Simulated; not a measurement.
Wanted: a high index with no absorption in the visible (onset over 3.2 eV), as computed with an electronic-structure code, LDA, independent particles, without spin-orbit coupling.

Q: Which candidate fits best?
A. SrO (Fm-3m)
B. BN (F-43m)
C. ZnSe (F-43m)
D. Cs2TiF6 (P-3m1)
E. AlAs (F-43m)

A: B. BN: onset 8.70 eV, n(1550 nm) = 2.18, ε∞ 4.75; Cs2TiF6: onset 5.14 eV, n(1550 nm) = 1.69, ε∞ 2.84/2.76; ZnSe: onset 1.10 eV, n(1550 nm) = 2.95, ε∞ 8.25; AlAs: onset 1.92 eV, n(1550 nm) = 3.27, ε∞ 10.33; SrO: onset 3.23 eV, n(1550 nm) = 2.03, ε∞ 4.08. Onset means α over 10⁴ cm⁻¹ along the first axis, or the direct gap if that lies higher, at a semilocal gap, which is as a rule too small; an indirect gap lets a real crystal absorb weakly lower down.

Wall times in the study that this comes from, which may hold more runs than are used here (cutoff 420 eV), on shared hosts:

| run | level | formula | atoms | k-mesh | dense mesh | hardware | wall time |
| --- | --- | --- | --- | --- | --- | --- | --- |
| SCF and bands | LDA | Cs2TiF6 | 9 | 5×5×5 | – | 4 threads of Intel Xeon at 2.50GHz (Skylake/Cascade Lake) | 10 s |
| SCF and optical response | LDA | Cs2TiF6 | 9 | 5×5×5 | 6×6×5 | 4 threads of Intel Xeon at 2.50GHz (Skylake/Cascade Lake) | 2.5 min |
| SCF and bands | PBE | BN | 2 | 11×11×11 | – | 4 threads of AMD EPYC 9R14 (Zen 4) | 6.5 s |
| SCF and optical response | LDA | BN | 2 | 11×11×11 | 12×12×12 | 4 threads of AMD EPYC 9R14 (Zen 4) | 1.8 s |
| SCF and bands | PBE | ZnSe | 2 | 7×7×7 | – | 4 threads of Arm Neoverse V1 | 1.4 s |
| SCF and optical response | LDA | ZnSe | 2 | 7×7×7 | 8×8×8 | 4 threads of Arm Neoverse V1 | 7.8 s |
| SCF and bands | PBE | AlAs | 2 | 7×7×7 | – | 4 threads of Intel Xeon 6975P-C (Granite Rapids) | 1.7 s |
| SCF and optical response | LDA | AlAs | 2 | 7×7×7 | 8×8×8 | 4 threads of Intel Xeon 6975P-C (Granite Rapids) | 2.5 s |
| SCF and bands | PBE | SrO | 2 | 8×8×8 | – | 4 threads of Intel Xeon Platinum 8488C (Sapphire Rapids) | 0.47 s |
| SCF and optical response | LDA | SrO | 2 | 8×8×8 | 10×10×10 | 4 threads of Intel Xeon Platinum 8488C (Sapphire Rapids) | 3 s |
